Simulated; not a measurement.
# MgF2 (P4_2/mnm): Al_Mg, q = +1

Wanted: the geometry of Al_Mg at charge +1 in MgF2 (P4_2/mnm), and the states that it brings. We take a cell of 72 host atoms with 1 Mg taken out and 1 Al put in.

Program: an electronic-structure code. Level of theory: plane-wave PAW DFT, PBEsol; relaxation and single points of a defect supercell at fixed charge in a uniform background. Results are calculated unless marked as measured.

### 1. Starting point

The cell holds 72 atoms: 23 Mg, 48 F and 1 Al. Cell: a = 9.279 Å, b = 9.279 Å, c = 9.191 Å, α = 90.0°, β = 90.0°, γ = 90.0°. It derives from MgF2 (space group P4_2/mnm). Nearest the centre at fractional (0.500, 0.500, 0.667): Al68 at 0.00 Å, F15 at 1.99 Å, F71 at 1.99 Å, F28 at 2.00 Å, F54 at 2.00 Å, F34 at 2.00 Å, F48 at 2.00 Å, Mg62 at 3.06 Å. The cell carries charge +1.

Structure file:

```xyz
72
Lattice="9.2787 0.0000 0.0000 0.0000 9.2787 0.0000 0.0000 0.0000 9.1909" Properties=species:S:1:pos:R:3 pbc="T T T"
Mg    2.3197    2.3197    1.5318
Mg    0.0000    0.0000    0.0000
F     3.2315    3.2315    0.0000
F     3.7276    0.9118    1.5318
F     1.4079    1.4079    0.0000
F     0.9118    3.7276    1.5318
Mg    2.3197    2.3197    4.5955
Mg    0.0000    0.0000    3.0636
F     3.2315    3.2315    3.0636
F     3.7276    0.9118    4.5955
F     1.4079    1.4079    3.0636
F     0.9118    3.7276    4.5955
Mg    2.3197    2.3197    7.6591
Mg    0.0000    0.0000    6.1273
F     3.2315    3.2315    6.1273
F     3.7276    0.9118    7.6591
F     1.4079    1.4079    6.1273
F     0.9118    3.7276    7.6591
Mg    2.3197    6.9591    1.5318
Mg    0.0000    4.6394    0.0000
F     3.2315    7.8709    0.0000
F     3.7276    5.5512    1.5318
F     1.4079    6.0472    0.0000
F     0.9118    8.3669    1.5318
Mg    2.3197    6.9591    4.5955
Mg    0.0000    4.6394    3.0636
F     3.2315    7.8709    3.0636
F     3.7276    5.5512    4.5955
F     1.4079    6.0472    3.0636
F     0.9118    8.3669    4.5955
Mg    2.3197    6.9591    7.6591
Mg    0.0000    4.6394    6.1273
F     3.2315    7.8709    6.1273
F     3.7276    5.5512    7.6591
F     1.4079    6.0472    6.1273
F     0.9118    8.3669    7.6591
Mg    6.9591    2.3197    1.5318
Mg    4.6394    0.0000    0.0000
F     7.8709    3.2315    0.0000
F     8.3669    0.9118    1.5318
F     6.0472    1.4079    0.0000
F     5.5512    3.7276    1.5318
Mg    6.9591    2.3197    4.5955
Mg    4.6394    0.0000    3.0636
F     7.8709    3.2315    3.0636
F     8.3669    0.9118    4.5955
F     6.0472    1.4079    3.0636
F     5.5512    3.7276    4.5955
Mg    6.9591    2.3197    7.6591
Mg    4.6394    0.0000    6.1273
F     7.8709    3.2315    6.1273
F     8.3669    0.9118    7.6591
F     6.0472    1.4079    6.1273
F     5.5512    3.7276    7.6591
Mg    6.9591    6.9591    1.5318
Mg    4.6394    4.6394    0.0000
F     7.8709    7.8709    0.0000
F     8.3669    5.5512    1.5318
F     6.0472    6.0472    0.0000
F     5.5512    8.3669    1.5318
Mg    6.9591    6.9591    4.5955
Mg    4.6394    4.6394    3.0636
F     7.8709    7.8709    3.0636
F     8.3669    5.5512    4.5955
F     6.0472    6.0472    3.0636
F     5.5512    8.3669    4.5955
Mg    6.9591    6.9591    7.6591
Al    4.6394    4.6394    6.1273
F     7.8709    7.8709    6.1273
F     8.3669    5.5512    7.6591
F     6.0472    6.0472    6.1273
F     5.5512    8.3669    7.6591
```

The host's dielectric constants go in as inputs: (2.03, 2.03, 2.06) for the electrons alone, (5.73, 5.73, 4.84) with the ions, from a response run on this crystal (DFPT, PBEsol) at that run's own cell.

The cell's shortest repeat is 9.2 Å.

### 2. Relaxation, PBEsol

Each atom starts 0.05 Å or so off its site in a random direction: a symmetric start keeps its symmetry, and would miss off-centre moves and Jahn–Teller distortions. Forces are taken at one point at (¼, ¼, ¼). The cell holds 1 electron fewer than the neutral one, with a uniform background that keeps it neutral on the whole.

qp1.relax/input.yaml

```yaml
crystal:
  lattice:
    - [4.63936861, 0.0, 0.0]
    - [0.0, 4.63936861, 0.0]
    - [0.0, 0.0, 3.06364118]
  atoms:
    - { symbol: Mg, position: [0.5, 0.5, 0.5] }
    - { symbol: Mg, position: [0.0, 0.0, 0.0] }
    - { symbol: F, position: [0.69653738, 0.69653738, 0.0] }
    - { symbol: F, position: [0.80346262, 0.19653738, 0.5] }
    - { symbol: F, position: [0.30346262, 0.30346262, 0.0] }
    - { symbol: F, position: [0.19653738, 0.80346262, 0.5] }
  supercell: [2, 2, 3]
  defects: [{ substitution: { at: 67, symbol: Al } }]
total_charge: 1
basis:
  ecutwfc: 420
  xc_grid: 2
hamiltonian:
  xc: pbesol
  pseudopotentials: { kind: paw, paw: { folder: soft_1 }, xc_functional: pbe }
kpoints:
  mp_grid: { grid: [1, 1, 1], shift: [0.25, 0.25, 0.25] }
scf:
  occupations: { method: fixed }
  max_iter: 80
output:
  forces: true
  charged_corrections: { epsilon: [2.03, 2.03, 2.06], static_epsilon: [5.73, 5.73, 4.84] }
relax:
  f_tol: 0.02
  max_steps: 80
  random_displacement: { amplitude: 0.05, seed: 3521 }
checkpoint:
  write: "../qp1.relax.run"
  compress: false
  write_wavefunctions: true
  write_every: 100000
```

On the command line:

```console
dft run input.yaml --threads 4 --pin off --max-ram 7536MiB --backend cpu --events-out ev --progress --plain --runs-dir out
```

Numbers of over 12 decimals in the logs are rounded to 6 here.

Log:

```text
[... repeated set-up lines and file paths are left out, and long positions are rounded to six places ...]
Engine: dft, aarch64-unknown-linux-gnu
Pseudopotentials: kind: paw
Pseudopotential: Mg, paw, valence charge 10, recommended cutoff 420 eV (normal), soft_1/Mg.paw
Pseudopotential: F, paw, valence charge 7, recommended cutoff 420 eV (normal), soft_1/F.paw
Pseudopotential: Al, paw, valence charge 3, recommended cutoff 420 eV (normal), soft_1/Al.paw
Functional definition: PBEsol
  exchange = pbesol_x
  correlation = pbesol_c
Crystal: 72 atoms, lattice volume = 791.292 Å³
Basis set: ecut = 420 eV, 15483 PW (Γ), exchange–correlation on 128×128×128 points (8 copies of the dense FFT grid, shifted against one another)
Bands: 356, of which v1, the nominal top of the filled ones, is band 284 counted from 1 (283 counted from 0)
Symmetry: 1 space group operations
k-points: 1
Non-local potential: Mg, projectors of the file, l = 0: 3, l = 1: 2, l = 2: 1
Non-local potential: F, projectors of the file, l = 0: 2, l = 1: 2, l = 2: 1
Non-local potential: Al, projectors of the file, l = 0: 2, l = 1: 2, l = 2: 1
PAW form: soft (Blöchl's): semilocal exchange-correlation on the pseudo side does not see the compensation charge
PAW frozen core: Mg, regenerated for the run's functional, and the local potential with it (the file was generated under x = pbe(κ = 0.804, μ = 0.219515), c = pbe(β = 0.066725))
PAW frozen core: F, regenerated for the run's functional, and the local potential with it (the file was generated under x = pbe(κ = 0.804, μ = 0.219515), c = pbe(β = 0.066725))
PAW frozen core: Al, regenerated for the run's functional, and the local potential with it (the file was generated under x = pbe(κ = 0.804, μ = 0.219515), c = pbe(β = 0.066725))
PAW one-centre angular grid: Mg, 110 points (default); XC on 64 Gauss nodes
PAW one-centre angular grid: F, 110 points (default); XC on 64 Gauss nodes
PAW one-centre angular grid: Al, 110 points (default); XC on 64 Gauss nodes
Initial density: superposition of atomic densities (chi_scale 0.1, normalization cell, long waves kept (reshape's long-wave potential 0.38 eV rms))
Initial wavefunctions: pseudopotential atomic-orbital guess
Functional: x = pbesol(κ = 0.804, μ = 0.123457), c = pbesol(β = 0.046)
SCF iter   1: F=—  HF=-83075.568478 eV  |F-HF|=—  |Δ(HF+E_count)|=         —  Δρ=1.14e-1  dr2=7.67e1  ethr=3.10e-3  ⟨swp⟩=5.0  Hψ=1053  notcnv=0  defer=69
preconditioner: auto → Resta (q_TF=auto, 2.582 Å⁻¹)  ε∞=3.0  [insulator: Δε(μ)=5.486 eV  Ē_g=18.409 eV  n_scr=250 (ndim 8)  ℏωp=25.9 eV  f_vac=0.003  ε∞_Penn≈3.0]
SCF iter   2: F=—  HF=-83052.393157 eV  |F-HF|=—  |Δ(HF+E_count)|=    2.32e1  Δρ=4.91e-2  dr2=1.89e1  ethr=3.10e-3  ⟨swp⟩=3.0  Hψ=646  notcnv=0  defer=70
SCF iter   3: F=—  HF=-83047.985140 eV  |F-HF|=—  |Δ(HF+E_count)|=    4.41e0  Δρ=2.01e-2  dr2=3.23e0  ethr=3.10e-3  ⟨swp⟩=2.0  Hψ=600  notcnv=0  defer=68
SCF iter   4: F=—  HF=-83047.079460 eV  |F-HF|=—  |Δ(HF+E_count)|=   9.06e-1  Δρ=4.75e-3  dr2=2.03e-1  ethr=5.68e-4  ⟨swp⟩=3.0  Hψ=528  notcnv=0  defer=70
SCF iter   5: F=—  HF=-83047.072903 eV  |F-HF|=—  |Δ(HF+E_count)|=   6.56e-3  Δρ=1.64e-3  dr2=1.67e-2  ethr=3.58e-5  ⟨swp⟩=3.0  Hψ=574  notcnv=0  defer=70
SCF iter   6: F=—  HF=-83047.082604 eV  |F-HF|=—  |Δ(HF+E_count)|=   9.70e-3  Δρ=1.28e-3  dr2=7.01e-3  ethr=2.94e-6  ⟨swp⟩=3.0  Hψ=484  notcnv=0  defer=70
SCF iter   7: F=—  HF=-83047.083305 eV  |F-HF|=—  |Δ(HF+E_count)|=   7.01e-4  Δρ=1.61e-4  dr2=1.28e-4  ethr=1.23e-6  ⟨swp⟩=2.0  Hψ=480  notcnv=0  defer=70
SCF iter   8: F=—  HF=-83047.083521 eV  |F-HF|=—  |Δ(HF+E_count)|=   2.16e-4  Δρ=6.88e-5  dr2=2.10e-5  ethr=2.25e-8  ⟨swp⟩=2.0  Hψ=569  notcnv=0  defer=70
SCF iter   9: F=-83047.083521 eV  HF=-83047.083521 eV  |F-HF|=2.55e-8  |Δ(HF+E_count)|=   5.51e-7  Δρ=2.05e-5  dr2=2.31e-6  ethr=1.76e-9  ⟨swp⟩=4.0  Hψ=1030  notcnv=0
SCF 1 converged in 9 iterations: F = -83047.083521 eV  dr2 = 2.31e-6
  greatest PAW one-centre occupation: 1.000 electrons in one spin orbital (limit 2), on the Mg atom at site 0 (counted from 0), in its partial waves of l = 0
relax step   1: F+E_penalty+E_count = -83047.08352132 eV  Δ(F+E_penalty+E_count) = +0.000e0 eV  max|allowed force component| = 2.099e0 eV/Å  Δτ_max = 0.0000 Å  (9 SCF iters, dr2 threshold 1.00e-5 eV, accepted)
[... the SCF cycles and remarks between the steps are left out from here to the last step ...]
relax step   2: F+E_penalty+E_count = -83048.38754788 eV  Δ(F+E_penalty+E_count) = -1.304e0 eV  max|allowed force component| = 1.358e0 eV/Å  Δτ_max = 0.0894 Å  (5 SCF iters, dr2 threshold 1.00e-4 eV, accepted)
relax step   3: F+E_penalty+E_count = -83049.24839024 eV  Δ(F+E_penalty+E_count) = -8.608e-1 eV  max|allowed force component| = 6.222e-1 eV/Å  Δτ_max = 0.1779 Å  (5 SCF iters, dr2 threshold 1.00e-4 eV, accepted)
relax step   4: F+E_penalty+E_count = -83049.33311323 eV  Δ(F+E_penalty+E_count) = -8.472e-2 eV  max|allowed force component| = 2.734e-2 eV/Å  Δτ_max = 0.0530 Å  (5 SCF iters, dr2 threshold 8.12e-5 eV, accepted)
relax step   5: F+E_penalty+E_count = -83049.33311437 eV  Δ(F+E_penalty+E_count) = -1.143e-6 eV  max|allowed force component| = 2.733e-2 eV/Å  Δτ_max = 0.0000 Å  (4 SCF iters, accepted)
SCF iter   1: F=—  HF=-83049.331898 eV  |F-HF|=—  |Δ(HF+E_count)|=         —  Δρ=4.07e-4  dr2=5.77e-4  ethr=9.77e-7  ⟨swp⟩=4.0  Hψ=739  notcnv=0  defer=70
SCF iter   2: F=—  HF=-83049.331808 eV  |F-HF|=—  |Δ(HF+E_count)|=   8.97e-5  Δρ=2.13e-4  dr2=1.65e-4  ethr=1.02e-7  ⟨swp⟩=2.0  Hψ=403  notcnv=0  defer=68
SCF iter   3: F=—  HF=-83049.331794 eV  |F-HF|=—  |Δ(HF+E_count)|=   1.35e-5  Δρ=2.48e-5  dr2=2.62e-6  ethr=2.91e-8  ⟨swp⟩=2.0  Hψ=512  notcnv=0  defer=68
SCF iter   4: F=—  HF=-83049.333494 eV  |F-HF|=—  |Δ(HF+E_count)|=   1.70e-3  Δρ=1.21e-5  dr2=5.38e-7  ethr=4.61e-10  ⟨swp⟩=2.0  Hψ=572  notcnv=0  defer=68
SCF iter   5: F=-83049.333494 eV  HF=-83049.333494 eV  |F-HF|=8.31e-9  |Δ(HF+E_count)|=   5.62e-8  Δρ=4.37e-6  dr2=7.70e-8  ethr=1.76e-11  ⟨swp⟩=3.0  Hψ=1126  notcnv=0
SCF 6 converged in 5 iterations: F = -83049.333494 eV  dr2 = 7.70e-8
relax step   6: F+E_penalty+E_count = -83049.33349396 eV  Δ(F+E_penalty+E_count) = -3.796e-4 eV  max|allowed force component| = 2.251e-3 eV/Å  Δτ_max = 0.0030 Å  (5 SCF iters, accepted)
NSCF: frozen V_eff on 1 k-points
the band table was solved once a step of the walk had ended and its energy, with any forces and stress, was formed, with the checks that follow a solve (1520 applications of the Hamiltonian). They found nothing against the state; [...]
SCF converged after 5 iterations
Free energy (F): -83049.333494 eV
Harris-Foulkes:  -83049.333494 eV  (|F-HF|=8.31e-9)
Internal energy: -83049.333494 eV  (E = F + TS)
E sigma→0 (E₀):  -83049.333494 eV
Fermi energy:    2.134475 eV
--- Per-component energies (eV) ---
  E_band       = -9568.794233
  E_kinetic    = 11188.890658
  E_local      = -64929.761238  (includes V_loc(G=0)·N_el)
  E_nonlocal   = 8698.675496
  E_hartree    = 22747.517836
  E_xc         = -4309.501455
  E_vxc        = -5547.132719  (∫ρ·V_xc dr)
  E_paw        = -16641.424057  (= ΣΔE_a)
  E_vpaw       = -4474.530133  (= ΣTr[D̂ρ^β])
  E_aug_tail   = 0.031057  (compensation charges beyond the density's cutoff)
  E_ewald      = -39807.172011
  E_core_change = 3.410220  (= ΣΔE_core)
  E_smearing   = -0.000000  (= −TS)
  E_closure    = 0.000000  (closes the sum)
  E_deformation_potential = 12.840192  (in the stress; not in F)
  Σ components = -83049.333494   (vs F -83049.333494, Δ=0.00e0)
--- Forces (eV/Å), atoms counted from 1 ---
  atom   1  Mg    -0.00089691    -0.00087854    -0.00022071
  atom   2  Mg     0.00037281     0.00014637     0.00055059
  [... 12 atoms left out ...]
  atom  15  F      0.00084023     0.00084359     0.00012033
  [... 12 atoms left out ...]
  atom  28  F      0.00053859    -0.00088343    -0.00126741
  [... 5 atoms left out ...]
  atom  34  F      0.00035954    -0.00067971     0.00145751
  atom  35  F      0.00009052    -0.00041497    -0.00000670
  [... 12 atoms left out ...]
  atom  48  F     -0.00073760     0.00049187    -0.00125738
  [... 5 atoms left out ...]
  atom  54  F     -0.00076400     0.00038922     0.00133903
  [... 1 atom left out ...]
  atom  56  Mg    -0.00007029    -0.00009501    -0.00019459
  [... 5 atoms left out ...]
  atom  62  Mg    -0.00008101     0.00023743     0.00063672
  [... 5 atoms left out ...]
  atom  68  Al     0.00049314     0.00063172    -0.00011610
  [... 2 atoms left out ...]
  atom  71  F     -0.00084298    -0.00104492    -0.00003079
  [... 1 atom left out ...]
  max |Σ_I F_I| component: 4.48e-5 eV/Å
--- Charged-cell corrections in eV (Makov–Payne, q = +1.000 e, ε = [5.730, 5.730, 4.840]) ---
  F (periodic)     = -83049.333494  (uncorrected; the corrections below are reported, never added to it)
  E_corr1          = +0.406973  (monopole, q²α_M/2ε̄L, of the cell on which ε is isotropic)
  F Makov-Payne    = -83048.926521  (F + E_corr1; no measured alignment; for a localised charge, not one spread in a band: unchecked)
  no potential alignment in this run, which stands beside a crystal: run the host's input off dft write-host-input, and read the two finished runs by dft place-levels (neither reads a slab, a wire or a sheet, whose cell leaves a vacuum)
--- Band table (eV) ---
  k-point 0: bands = ["-68.6083", "-68.6071", "-68.2858", "-68.2857", [... 348 left out ...] "17.7549", "17.7896", "17.8135", "17.8160"]
--- Relaxed structure (6 steps of the walk, 6 accepted, 0 SCFs on fresh bases) ---
  F+E_penalty+E_count = -83049.33349396 eV   max|allowed force component| = 2.251e-3 eV/Å
  atoms:
    - { symbol: Mg, position: [0.250007, 0.250885, 0.167132] }
    - { symbol: Mg, position: [-0.000320, 0.000560, 0.001321] }
    [... 12 atoms left out ...]
    - { symbol: F, position: [0.359369, 0.360232, 0.667121] }
    [... 12 atoms left out ...]
    - { symbol: F, position: [0.406788, 0.593465, 0.517916] }
    [... 5 atoms left out ...]
    - { symbol: F, position: [0.406790, 0.593466, 0.816319] }
    - { symbol: F, position: [0.151460, 0.652489, 0.667122] }
    [... 12 atoms left out ...]
    - { symbol: F, position: [0.592602, 0.407665, 0.517916] }
    [... 5 atoms left out ...]
    - { symbol: F, position: [0.592604, 0.407669, 0.816321] }
    [... 1 atom left out ...]
    - { symbol: Mg, position: [0.499686, 0.500566, 0.002038] }
    [... 5 atoms left out ...]
    - { symbol: Mg, position: [0.499696, 0.500553, 0.332194] }
    [... 5 atoms left out ...]
    - { symbol: Al, position: [0.499688, 0.500557, 0.667118] }
    [... 2 atoms left out ...]
    - { symbol: F, position: [0.640009, 0.640895, 0.667120] }
    [... 1 atom left out ...]
```

The job ended after 62 s (4 threads of Arm Neoverse V2, shared host; peak memory 1.8 GiB).

Step by step:

```csv
step,energy less that of the first step (eV),largest force component (eV/Å)
1,0.0000,2.0988
2,-1.3040,1.3580
3,-2.1649,0.6222
4,-2.2496,0.0273
5,-2.2496,0.0273
6,-2.2500,0.0023
```

The atoms that moved most (Å, from the sites as typed, ahead of the random displacement, the mean shift of all atoms taken out):

```csv
atom,dx,dy,dz,length
F34,0.050,-0.050,-0.161,0.175
F54,-0.050,0.050,-0.161,0.175
F28,0.050,-0.050,0.160,0.175
F48,-0.050,0.050,0.160,0.175
F71,-0.106,-0.106,0.000,0.150
F15,0.106,0.106,0.000,0.150
F47,-0.024,0.036,0.021,0.048
F41,-0.024,0.036,-0.021,0.048
```

The largest force component ends at 0.0023 eV/Å, within the tolerance of 0.02 eV/Å. The energy fell by 2.25 eV, counted from the randomly displaced start.

Neighbours of Al68 at the end:

```csv
atom,distance (Å)
F48,1.835
F54,1.835
F34,1.835
F28,1.835
F15,1.841
F71,1.841
Mg56,3.078
Mg62,3.078
```

[end of part 1 of 2]

[Logs are printed without paths, hosts, clocks, repeated set-up lines and the standing remarks that a program may print on its own settings, such as how far it seeks lower states.]

[Hosts, paths, dates, database ids (printed as entryN), source tags and the programs' standing remarks are cut or masked in the printed files.]

[A defect's name tells the site on which it was built; relaxed atoms can leave that site.]

[For some hosts the program warned that the k-mesh of the response run may be too coarse for force constants and the static dielectric constant; such warnings are not shown here.]
